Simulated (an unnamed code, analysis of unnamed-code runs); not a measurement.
# Migration in BaSiO3 (P2_12_12_1): V_O hop (2.7 Å), charge 0

How high is the barrier when O changes place in BaSiO3 (P2_12_12_1)? The case: V_O hop (2.7 Å), charge 0, in a cell of 40 host atoms with 1 O taken out.

Calculated with the unnamed code; plane-wave PAW DFT, PBEsol; nudged elastic band between two relaxed defect structures.

## 1. Starting point

The cell holds 39 atoms: 8 Ba, 8 Si and 23 O. Cell: a = 7.195 Å, b = 7.195 Å, c = 12.452 Å, α = 90.0°, β = 90.0°, γ = 78.5°. It derives from BaSiO3 (space group P2_12_12_1). Nearest the centre at fractional (0.303, 0.546, 0.631): Si13 at 0.82 Å, O28 at 1.37 Å, O34 at 2.25 Å, O32 at 2.34 Å, Ba1 at 2.84 Å, O35 at 2.85 Å, Si15 at 3.33 Å, Ba5 at 3.41 Å.

The cell's shortest repeat is 7.2 Å.

## 2. Relaxation of the start point, charge 0

The ends come first: from an unrelaxed start the top is counted from too high an energy, and the barrier comes out too low. Small random displacements break the symmetry of the ideal sites, so that the defect can distort if it gains by it.

q0.start/input.yaml

```yaml
crystal:
  lattice:
    - [4.55150993, 5.57214019, 0.0]
    - [-4.55150993, 5.57214019, 0.0]
    - [0.0, 0.0, 12.45173061]
  atoms:
    - { symbol: Ba, position: [0.27202448, 0.54321118, 0.85837743] }
    - { symbol: Ba, position: [0.77202448, 0.04321118, 0.85837743] }
    - { symbol: Ba, position: [0.45678882, 0.22797552, 0.14162257] }
    - { symbol: Ba, position: [0.95678882, 0.72797552, 0.14162257] }
    - { symbol: Ba, position: [0.29321118, 0.02202448, 0.64162257] }
    - { symbol: Ba, position: [0.79321118, 0.52202448, 0.64162257] }
    - { symbol: Ba, position: [0.47797552, 0.70678882, 0.35837743] }
    - { symbol: Ba, position: [0.97797552, 0.20678882, 0.35837743] }
    - { symbol: Si, position: [0.23984755, 0.06338879, 0.92640832] }
    - { symbol: Si, position: [0.73984755, 0.56338879, 0.92640832] }
    - { symbol: Si, position: [0.43661121, 0.76015245, 0.07359168] }
    - { symbol: Si, position: [0.93661121, 0.26015245, 0.07359168] }
    - { symbol: Si, position: [0.31338879, 0.48984755, 0.57359168] }
    - { symbol: Si, position: [0.81338879, 0.98984755, 0.57359168] }
    - { symbol: Si, position: [0.01015245, 0.68661121, 0.42640832] }
    - { symbol: Si, position: [0.51015245, 0.18661121, 0.42640832] }
    - { symbol: O, position: [0.41239131, 0.17160274, 0.90662106] }
    - { symbol: O, position: [0.91239131, 0.67160274, 0.90662106] }
    - { symbol: O, position: [0.32839726, 0.58760869, 0.09337894] }
    - { symbol: O, position: [0.82839726, 0.08760869, 0.09337894] }
    - { symbol: O, position: [0.92160274, 0.16239131, 0.59337894] }
    - { symbol: O, position: [0.33760869, 0.07839726, 0.40662106] }
    - { symbol: O, position: [0.83760869, 0.57839726, 0.40662106] }
    - { symbol: O, position: [0.1816912, 0.93578528, 0.83096284] }
    - { symbol: O, position: [0.6816912, 0.43578528, 0.83096284] }
    - { symbol: O, position: [0.06421472, 0.3183088, 0.16903716] }
    - { symbol: O, position: [0.56421472, 0.8183088, 0.16903716] }
    - { symbol: O, position: [0.18578528, 0.4316912, 0.66903716] }
    - { symbol: O, position: [0.68578528, 0.9316912, 0.66903716] }
    - { symbol: O, position: [0.0683088, 0.81421472, 0.33096284] }
    - { symbol: O, position: [0.5683088, 0.31421472, 0.33096284] }
    - { symbol: O, position: [0.20076866, 0.51823027, 0.45509382] }
    - { symbol: O, position: [0.70076866, 0.01823027, 0.45509382] }
    - { symbol: O, position: [0.48176973, 0.29923134, 0.54490618] }
    - { symbol: O, position: [0.98176973, 0.79923134, 0.54490618] }
    - { symbol: O, position: [0.26823027, 0.95076866, 0.04490618] }
    - { symbol: O, position: [0.76823027, 0.45076866, 0.04490618] }
    - { symbol: O, position: [0.04923134, 0.23176973, 0.95509382] }
    - { symbol: O, position: [0.54923134, 0.73176973, 0.95509382] }
basis:
  ecutwfc: 420
  xc_grid: 2
hamiltonian:
  xc: pbesol
kpoints:
  mp_grid: { grid: [1, 1, 1], shift: [0.25, 0.25, 0.25] }
scf:
  occupations: { method: fixed }
  max_iter: 100
output:
  forces: true
relax:
  f_tol: 0.02
  max_steps: 70
  random_displacement: { amplitude: 0.03, seed: 1320 }
```

Run with:

```sh
$ dft run input.yaml --threads 4 --pin off --max-ram 7536MiB --backend cpu --events-out ev --progress --plain --runs-dir out
```

Numbers of over 12 decimals in the logs are rounded to 6 here.

Output:

```text
[... repeated set-up lines and file paths are left out, and long positions are rounded to six places ...]
The last accepted step is kept in <dir> (removed where the run ends without a failure and the disk answers)
Engine: dft, aarch64-unknown-linux-gnu
Pseudopotentials: kind: paw
Pseudopotential: Ba, paw, valence charge 10, recommended cutoff 420 eV (normal), Ba.paw
Pseudopotential: Si, paw, valence charge 4, recommended cutoff 420 eV (normal), Si.paw
Pseudopotential: O, paw, valence charge 6, recommended cutoff 420 eV (normal), O.paw
Functional definition: PBEsol
  exchange = pbesol_x
  correlation = pbesol_c
Crystal: 39 atoms, lattice volume = 631.593 Å³
Basis set: ecut = 420 eV, 12277 PW (Γ), exchange–correlation on 100×100×180 points (8 copies of the dense FFT grid, shifted against one another)
Bands: 164, of which v1, the nominal top of the filled ones, is band 125 counted from 1 (124 counted from 0)
Symmetry: 1 space group operations
k-points: 1
Non-local potential: Ba, projectors of the file, l = 0: 3, l = 1: 2, l = 2: 2, l = 3: 2
Non-local potential: Si, projectors of the file, l = 0: 2, l = 1: 2, l = 2: 2
Non-local potential: O, projectors of the file, l = 0: 2, l = 1: 2, l = 2: 1
PAW form: soft (Blöchl's): semilocal exchange-correlation on the pseudo side does not see the compensation charge
PAW frozen core: Ba, regenerated for the run's functional, and the local potential with it (the file was generated under x = pbe(κ = 0.804, μ = 0.219515), c = pbe(β = 0.066725))
PAW frozen core: Si, regenerated for the run's functional, and the local potential with it (the file was generated under x = pbe(κ = 0.804, μ = 0.219515), c = pbe(β = 0.066725))
PAW frozen core: O, regenerated for the run's functional, and the local potential with it (the file was generated under x = pbe(κ = 0.804, μ = 0.219515), c = pbe(β = 0.066725))
PAW one-centre angular grid: Ba, 194 points (default); XC on 64 Gauss nodes
PAW one-centre angular grid: Si, 110 points (default); XC on 64 Gauss nodes
PAW one-centre angular grid: O, 110 points (default); XC on 64 Gauss nodes
Initial density: superposition of atomic densities (neutral atoms: chi_scale 0, normalization atom), corrected by the library's trained network
Initial wavefunctions: pseudopotential atomic-orbital guess
Functional: x = pbesol(κ = 0.804, μ = 0.123457), c = pbesol(β = 0.046)
SCF iter   1: F=—  HF=-64829.021582 eV  |F-HF|=—  |Δ(HF+E_count)|=         —  Δρ=1.16e-2  dr2=8.21e-1  ethr=1.77e-3  ⟨swp⟩=6.0  Hψ=590  notcnv=0  defer=37
preconditioner: auto → Resta (q_TF=auto, 2.338 Å⁻¹)  ε∞=3.5  [insulator: Δε(μ)=2.936 eV  Ē_g=14.175 eV  n_scr=134 (ndim 8)  ℏωp=22.6 eV  f_vac=0.054  ε∞_Penn≈3.5]
SCF iter   2: F=—  HF=-64828.806667 eV  |F-HF|=—  |Δ(HF+E_count)|=   2.15e-1  Δρ=2.72e-3  dr2=6.31e-2  ethr=3.28e-4  ⟨swp⟩=3.0  Hψ=246  notcnv=0  defer=37
SCF iter   3: F=—  HF=-64828.795848 eV  |F-HF|=—  |Δ(HF+E_count)|=   1.08e-2  Δρ=1.15e-3  dr2=2.24e-2  ethr=2.52e-5  ⟨swp⟩=3.0  Hψ=194  notcnv=0  defer=32
automatic band count: iteration 3 solves 159 bands in place of 164: the levels show a gap, and the empty bands left out lie too high to hold charge; the band table lists the bands solved (type scf.n_extra_bands for more)
SCF iter   4: F=—  HF=-64828.792941 eV  |F-HF|=—  |Δ(HF+E_count)|=   2.91e-3  Δρ=1.16e-3  dr2=1.01e-2  ethr=8.98e-6  ⟨swp⟩=4.0  Hψ=207  notcnv=0  defer=32
SCF iter   5: F=—  HF=-64828.790549 eV  |F-HF|=—  |Δ(HF+E_count)|=   2.39e-3  Δρ=1.82e-4  dr2=4.43e-4  ethr=4.04e-6  ⟨swp⟩=3.0  Hψ=241  notcnv=0  defer=32
SCF iter   6: F=—  HF=-64828.791029 eV  |F-HF|=—  |Δ(HF+E_count)|=   4.80e-4  Δρ=6.95e-5  dr2=3.39e-5  ethr=1.77e-7  ⟨swp⟩=2.0  Hψ=224  notcnv=0  defer=32
SCF iter   7: F=—  HF=-64828.791044 eV  |F-HF|=—  |Δ(HF+E_count)|=   1.47e-5  Δρ=4.66e-5  dr2=1.16e-5  ethr=4.00e-9  ⟨swp⟩=5.0  Hψ=541  notcnv=0
SCF iter   8: F=-64828.791045 eV  HF=-64828.791044 eV  |F-HF|=5.20e-7  |Δ(HF+E_count)|=   8.54e-8  Δρ=8.26e-6  dr2=4.05e-7  ethr=4.00e-9  ⟨swp⟩=4.0  Hψ=471  notcnv=0
SCF 1 converged in 8 iterations: F = -64828.791045 eV  dr2 = 4.05e-7
  greatest PAW one-centre occupation: 0.955 electrons in one spin orbital (limit 2), on the Ba atom at site 5 (counted from 0), in its partial waves of l = 0
relax step   1: F+E_penalty+E_count = -64828.79104466 eV  Δ(F+E_penalty+E_count) = +0.000e0 eV  max|allowed force component| = 3.686e0 eV/Å  Δτ_max = 0.0000 Å  (8 SCF iters, dr2 threshold 1.00e-5 eV, accepted)
[... the SCF cycles and remarks between the steps are left out from here to the last step ...]
relax step   2: F+E_penalty+E_count = -64829.14019436 eV  Δ(F+E_penalty+E_count) = -3.491e-1 eV  max|allowed force component| = 2.533e0 eV/Å  Δτ_max = 0.1993 Å  (6 SCF iters, dr2 threshold 1.00e-4 eV, accepted)
relax step   3: F+E_penalty+E_count = -64829.50612045 eV  Δ(F+E_penalty+E_count) = -3.659e-1 eV  max|allowed force component| = 8.106e-1 eV/Å  Δτ_max = 0.1643 Å  (6 SCF iters, dr2 threshold 1.00e-4 eV, accepted)
relax step   4: F+E_penalty+E_count = -64829.54928708 eV  Δ(F+E_penalty+E_count) = -4.317e-2 eV  max|allowed force component| = 3.743e-1 eV/Å  Δτ_max = 0.2000 Å  (6 SCF iters, dr2 threshold 6.73e-5 eV, accepted)
relax step   5: F+E_penalty+E_count = -64829.56720074 eV  Δ(F+E_penalty+E_count) = -1.791e-2 eV  max|allowed force component| = 2.609e-1 eV/Å  Δτ_max = 0.2000 Å  (7 SCF iters, dr2 threshold 1.43e-5 eV, accepted)
relax step   6: F+E_penalty+E_count = -64829.58033666 eV  Δ(F+E_penalty+E_count) = -1.314e-2 eV  max|allowed force component| = 2.006e-1 eV/Å  Δτ_max = 0.2000 Å  (7 SCF iters, dr2 threshold 1.45e-5 eV, accepted)
relax step   7: F+E_penalty+E_count = -64829.59131154 eV  Δ(F+E_penalty+E_count) = -1.097e-2 eV  max|allowed force component| = 6.553e-2 eV/Å  Δτ_max = 0.0621 Å  (5 SCF iters, dr2 threshold 1.96e-5 eV, accepted)
relax step   8: F+E_penalty+E_count = -64829.59269730 eV  Δ(F+E_penalty+E_count) = -1.386e-3 eV  max|allowed force component| = 2.750e-2 eV/Å  Δτ_max = 0.0371 Å  (7 SCF iters, dr2 threshold 4.58e-7 eV, accepted)
SCF iter   1: F=—  HF=-64829.593572 eV  |F-HF|=—  |Δ(HF+E_count)|=         —  Δρ=6.88e-4  dr2=2.99e-3  ethr=1.27e-5  ⟨swp⟩=4.0  Hψ=298  notcnv=0  defer=32
automatic band count: iteration 1 solves 159 bands in place of 164: the levels show a gap, and the empty bands left out lie too high to hold charge; the band table lists the bands solved (type scf.n_extra_bands for more)
SCF iter   2: F=—  HF=-64829.593036 eV  |F-HF|=—  |Δ(HF+E_count)|=   5.36e-4  Δρ=3.60e-4  dr2=8.22e-4  ethr=1.20e-6  ⟨swp⟩=2.0  Hψ=168  notcnv=0  defer=32
SCF iter   3: F=—  HF=-64829.592853 eV  |F-HF|=—  |Δ(HF+E_count)|=   1.83e-4  Δρ=1.16e-4  dr2=6.87e-5  ethr=3.29e-7  ⟨swp⟩=2.0  Hψ=223  notcnv=0  defer=30
SCF iter   4: F=—  HF=-64829.593277 eV  |F-HF|=—  |Δ(HF+E_count)|=   4.24e-4  Δρ=4.18e-5  dr2=1.00e-5  ethr=2.75e-8  ⟨swp⟩=2.0  Hψ=245  notcnv=0  defer=30
SCF iter   5: F=—  HF=-64829.593277 eV  |F-HF|=—  |Δ(HF+E_count)|=   2.74e-7  Δρ=1.16e-5  dr2=9.81e-7  ethr=4.00e-9  ⟨swp⟩=2.0  Hψ=224  notcnv=0  defer=30
SCF iter   6: F=—  HF=-64829.593278 eV  |F-HF|=—  |Δ(HF+E_count)|=   3.61e-7  Δρ=6.87e-6  dr2=2.61e-7  ethr=3.93e-10  ⟨swp⟩=2.0  Hψ=245  notcnv=0  defer=30
SCF iter   7: F=-64829.593278 eV  HF=-64829.593278 eV  |F-HF|=1.99e-8  |Δ(HF+E_count)|=   2.43e-8  Δρ=2.09e-6  dr2=2.59e-8  ethr=4.00e-11  ⟨swp⟩=4.0  Hψ=508  notcnv=0
SCF 9 converged in 7 iterations: F = -64829.593278 eV  dr2 = 2.59e-8
relax step   9: F+E_penalty+E_count = -64829.59327767 eV  Δ(F+E_penalty+E_count) = -5.804e-4 eV  max|allowed force component| = 1.402e-2 eV/Å  Δτ_max = 0.0193 Å  (7 SCF iters, accepted)
SCF converged after 7 iterations
Free energy (F): -64829.593278 eV
Harris-Foulkes:  -64829.593278 eV  (|F-HF|=1.99e-8)
Internal energy: -64829.593278 eV  (E = F + TS)
E sigma→0 (E₀):  -64829.593278 eV
Fermi energy:    7.342795 eV
--- Per-component energies (eV) ---
  E_band       = -582.793392
  E_kinetic    = 5784.340291
  E_local      = -12487.816497  (includes V_loc(G=0)·N_el)
  E_nonlocal   = 1773.266328
  E_hartree    = 4571.329077
  E_xc         = -3477.628300
  E_vxc        = -3648.076264  (∫ρ·V_xc dr)
  E_paw        = -48628.078745  (= ΣΔE_a)
  E_vpaw       = -1147.221165  (= ΣTr[D̂ρ^β])
  E_aug_tail   = 0.057076  (compensation charges beyond the density's cutoff)
  E_ewald      = -12367.338079
  E_core_change = 2.275572  (= ΣΔE_core)
  E_smearing   = -0.000000  (= −TS)
  E_closure    = 0.000000  (closes the sum)
  Σ components = -64829.593278   (vs F -64829.593278, Δ=0.00e0)
--- Forces (eV/Å), atoms counted from 1 ---
  atom   1  Ba    -0.00057315    -0.00351391     0.00083978
  atom   2  Ba     0.00111067     0.00475642    -0.00158933
  atom   3  Ba    -0.00212685    -0.00130519    -0.00044375
  atom   4  Ba    -0.00099143     0.00035550    -0.00018427
  atom   5  Ba    -0.00435023     0.01111158    -0.00541206
  atom   6  Ba     0.00210740     0.00822703    -0.00171937
  atom   7  Ba     0.00144837     0.00065285    -0.00433389
  atom   8  Ba    -0.00098304     0.00302909    -0.00573231
  atom   9  Si    -0.00464814    -0.00610552     0.00240797
  atom  10  Si     0.00231527    -0.00007789     0.00327720
  atom  11  Si     0.00236976    -0.00179509     0.00167118
  atom  12  Si     0.00182327    -0.00406135     0.00281339
  atom  13  Si     0.01094346    -0.00348740     0.00124287
  atom  14  Si     0.00265064    -0.01013009    -0.01131105
  atom  15  Si    -0.00760912    -0.00002582    -0.00711693
  atom  16  Si     0.00120622    -0.00347188    -0.00026634
  atom  17  O     -0.00154189    -0.00120182    -0.00301080
  atom  18  O      0.00041831    -0.00061169     0.00148263
  atom  19  O      0.00122403    -0.00258484    -0.00093161
  atom  20  O      0.00110595     0.00231974     0.00076544
  atom  21  O     -0.00194458     0.00280063     0.00340756
  atom  22  O     -0.00079014     0.00360994     0.00476076
  atom  23  O     -0.00167581    -0.00310096     0.00067738
  atom  24  O      0.00036148     0.00081328    -0.00313882
  atom  25  O      0.00102169    -0.00116653     0.00273777
  atom  26  O      0.00080384     0.00128501     0.00384178
  atom  27  O     -0.00190275     0.00002585    -0.00135181
  atom  28  O      0.00298444    -0.01402021     0.00765550
  atom  29  O      0.00299856     0.00185081    -0.00100000
  atom  30  O      0.00211144     0.00282349     0.00669230
  atom  31  O      0.00359898     0.00213595     0.00538993
  atom  32  O     -0.00557718     0.00466260    -0.00675373
  atom  33  O     -0.00598086    -0.00009862     0.00426811
  atom  34  O     -0.00569661    -0.00342153    -0.00018224
  atom  35  O      0.00316540     0.00443320     0.00485370
  atom  36  O      0.00151308     0.00096850    -0.00005914
  atom  37  O     -0.00205823     0.00269787    -0.00332702
  atom  38  O      0.00467721     0.00184512    -0.00393450
  atom  39  O     -0.00349694    -0.00020693     0.00300272
  max |Σ_I F_I| component: 1.72e-5 eV/Å
--- Relaxed structure (9 steps of the walk, 9 accepted, 0 SCFs on fresh bases) ---
  F+E_penalty+E_count = -64829.59327767 eV   max|allowed force component| = 1.402e-2 eV/Å
  atoms:
    - { symbol: Ba, position: [0.271474, 0.540048, 0.855504] }
    - { symbol: Ba, position: [0.776488, 0.043733, 0.848056] }
    - { symbol: Ba, position: [0.461256, 0.228131, 0.137303] }
    - { symbol: Ba, position: [0.957289, 0.729584, 0.139036] }
    - { symbol: Ba, position: [0.283630, 0.033227, 0.643518] }
    - { symbol: Ba, position: [0.800385, 0.512174, 0.642616] }
    - { symbol: Ba, position: [0.478944, 0.702172, 0.354852] }
    - { symbol: Ba, position: [0.985663, 0.205907, 0.357350] }
    - { symbol: Si, position: [0.242848, 0.061304, 0.924961] }
    - { symbol: Si, position: [0.740067, 0.563299, 0.924816] }
    - { symbol: Si, position: [0.437154, 0.759443, 0.072616] }
    - { symbol: Si, position: [0.938675, 0.258128, 0.070659] }
    - { symbol: Si, position: [0.317870, 0.512276, 0.582369] }
    - { symbol: Si, position: [0.805327, 0.983837, 0.577229] }
    - { symbol: Si, position: [0.013216, 0.686555, 0.427012] }
    - { symbol: Si, position: [0.510256, 0.197736, 0.430334] }
    - { symbol: O, position: [0.416032, 0.166998, 0.902029] }
    - { symbol: O, position: [0.911376, 0.671868, 0.902657] }
    - { symbol: O, position: [0.327771, 0.588022, 0.093183] }
    - { symbol: O, position: [0.828810, 0.085776, 0.086733] }
    - { symbol: O, position: [0.906635, 0.148207, 0.622178] }
    - { symbol: O, position: [0.341123, 0.080317, 0.419257] }
    - { symbol: O, position: [0.839715, 0.577367, 0.408962] }
    - { symbol: O, position: [0.181645, 0.931689, 0.831633] }
    - { symbol: O, position: [0.681361, 0.433982, 0.830493] }
    - { symbol: O, position: [0.064157, 0.311513, 0.168685] }
    - { symbol: O, position: [0.564911, 0.815976, 0.168714] }
    - { symbol: O, position: [0.183128, 0.417914, 0.665633] }
    - { symbol: O, position: [0.667249, 0.908418, 0.661457] }
    - { symbol: O, position: [0.066283, 0.814770, 0.329718] }
    - { symbol: O, position: [0.559299, 0.315942, 0.327686] }
    - { symbol: O, position: [0.205775, 0.524495, 0.457351] }
    - { symbol: O, position: [0.709074, 0.036134, 0.456414] }
    - { symbol: O, position: [0.493872, 0.321510, 0.544839] }
    - { symbol: O, position: [0.981515, 0.804223, 0.544028] }
    - { symbol: O, position: [0.271194, 0.951950, 0.044480] }
    - { symbol: O, position: [0.772390, 0.451257, 0.043595] }
    - { symbol: O, position: [0.054963, 0.233401, 0.953431] }
    - { symbol: O, position: [0.549159, 0.729687, 0.954505] }
```

Run time: 34 s. Hardware: 4 threads of Arm Neoverse V1, shared host; peak memory 0.85 GiB.

Step by step:

```
step  energy less that of the first step (eV)  largest force component (eV/Å)
   1                                   0.0000                          3.6857
   2                                  -0.3491                          2.5325
   3                                  -0.7151                          0.8106
   4                                  -0.7582                          0.3743
   5                                  -0.7762                          0.2609
   6                                  -0.7893                          0.2006
   7                                  -0.8003                          0.0655
   8                                  -0.8017                          0.0275
   9                                  -0.8022                          0.0140
```

The atoms that moved most (Å, from the sites as typed, ahead of the random displacement, the mean shift of all atoms taken out):

```
atom      dx      dy      dz  length
 O21  -0.006  -0.165   0.359   0.395
 O29   0.019  -0.236  -0.094   0.255
Si13  -0.084   0.147   0.110   0.202
 O34  -0.048   0.189  -0.001   0.195
 O22   0.005   0.027   0.158   0.160
 O33  -0.046   0.143   0.017   0.151
 Ba2   0.016   0.025  -0.128   0.132
 O28   0.048  -0.095  -0.042   0.114
```

The relaxed structure:

```xyz
39
Lattice="4.5515 5.5721 0.0000 -4.5515 5.5721 0.0000 0.0000 0.0000 12.4517" Properties=species:S:1:pos:R:3 pbc="T T T"
Ba   -1.2224    4.5219   10.6525
Ba    3.3351    4.5704   10.5598
Ba    1.0611    3.8414    1.7097
Ba    1.0364    9.3995    1.7312
Ba    1.1397    1.7656    8.0129
Ba    1.3118    7.3138    8.0017
Ba   -1.0160    6.5813    4.4185
Ba    3.5491    6.6396    4.4496
Si    0.8263    1.6948   11.5174
Si    0.8046    7.2625   11.5156
Si   -1.4669    6.6676    0.9042
Si    3.0975    6.6688    0.8798
Si   -0.8848    4.6257    7.2515
Si   -0.8125    9.9695    7.1875
Si   -3.0647    3.8992    5.3170
Si    1.4224    3.9450    5.3584
O     1.1335    3.2487   11.2318
O     1.0901    8.8221   11.2396
O    -1.1845    5.1029    1.1603
O     3.3819    5.0962    1.0800
O     3.4520    5.8777    7.7472
O     1.1871    2.3483    5.2205
O     1.1941    7.8962    5.0923
O    -3.4138    6.2037   10.3553
O     1.1259    6.2149   10.3411
O    -1.1258    2.0933    2.1004
O    -1.1427    7.6945    2.1008
O    -1.0686    3.3491    8.2883
O    -1.0977    8.7798    8.2363
O    -3.4067    4.9094    4.1056
O     1.1076    4.8770    4.0803
O    -1.4507    4.0692    5.6948
O     3.0629    4.1524    5.6831
O     0.7845    4.5434    6.7842
O     0.8069    9.9504    6.7741
O    -3.0985    6.8155    0.5539
O     1.4616    6.8183    0.5428
O    -0.8122    1.6068   11.8719
O    -0.8217    7.1259   11.8852
```

Neighbours of O28 at the end:

```
atom  distance (Å)
Si13         1.655
 Ba1         2.644
 O34         2.669
 Ba6         2.717
 O32         2.719
 Ba5         2.731
 O21         3.091
 O35         3.242
```

Numbers from this step:

```yaml
free_energy: -64829.5933 eV
largest_move_from_the_ideal_geometry_of_this_structure_a_common_shift_of_the_far_atoms_taken_out: 0.4164 Å
```

The relaxation gained 0.802 eV and ended with a largest force component of 0.014 eV/Å.

(Continued in part 2 of 4.)

[Logs are printed without paths, hosts, clocks, repeated set-up lines and the standing remarks that a program may print on its own settings, such as how far it seeks lower states.]

[Hosts, paths, dates, database ids (printed as entryN), source tags and the programs' standing remarks are cut or masked in the printed files.]
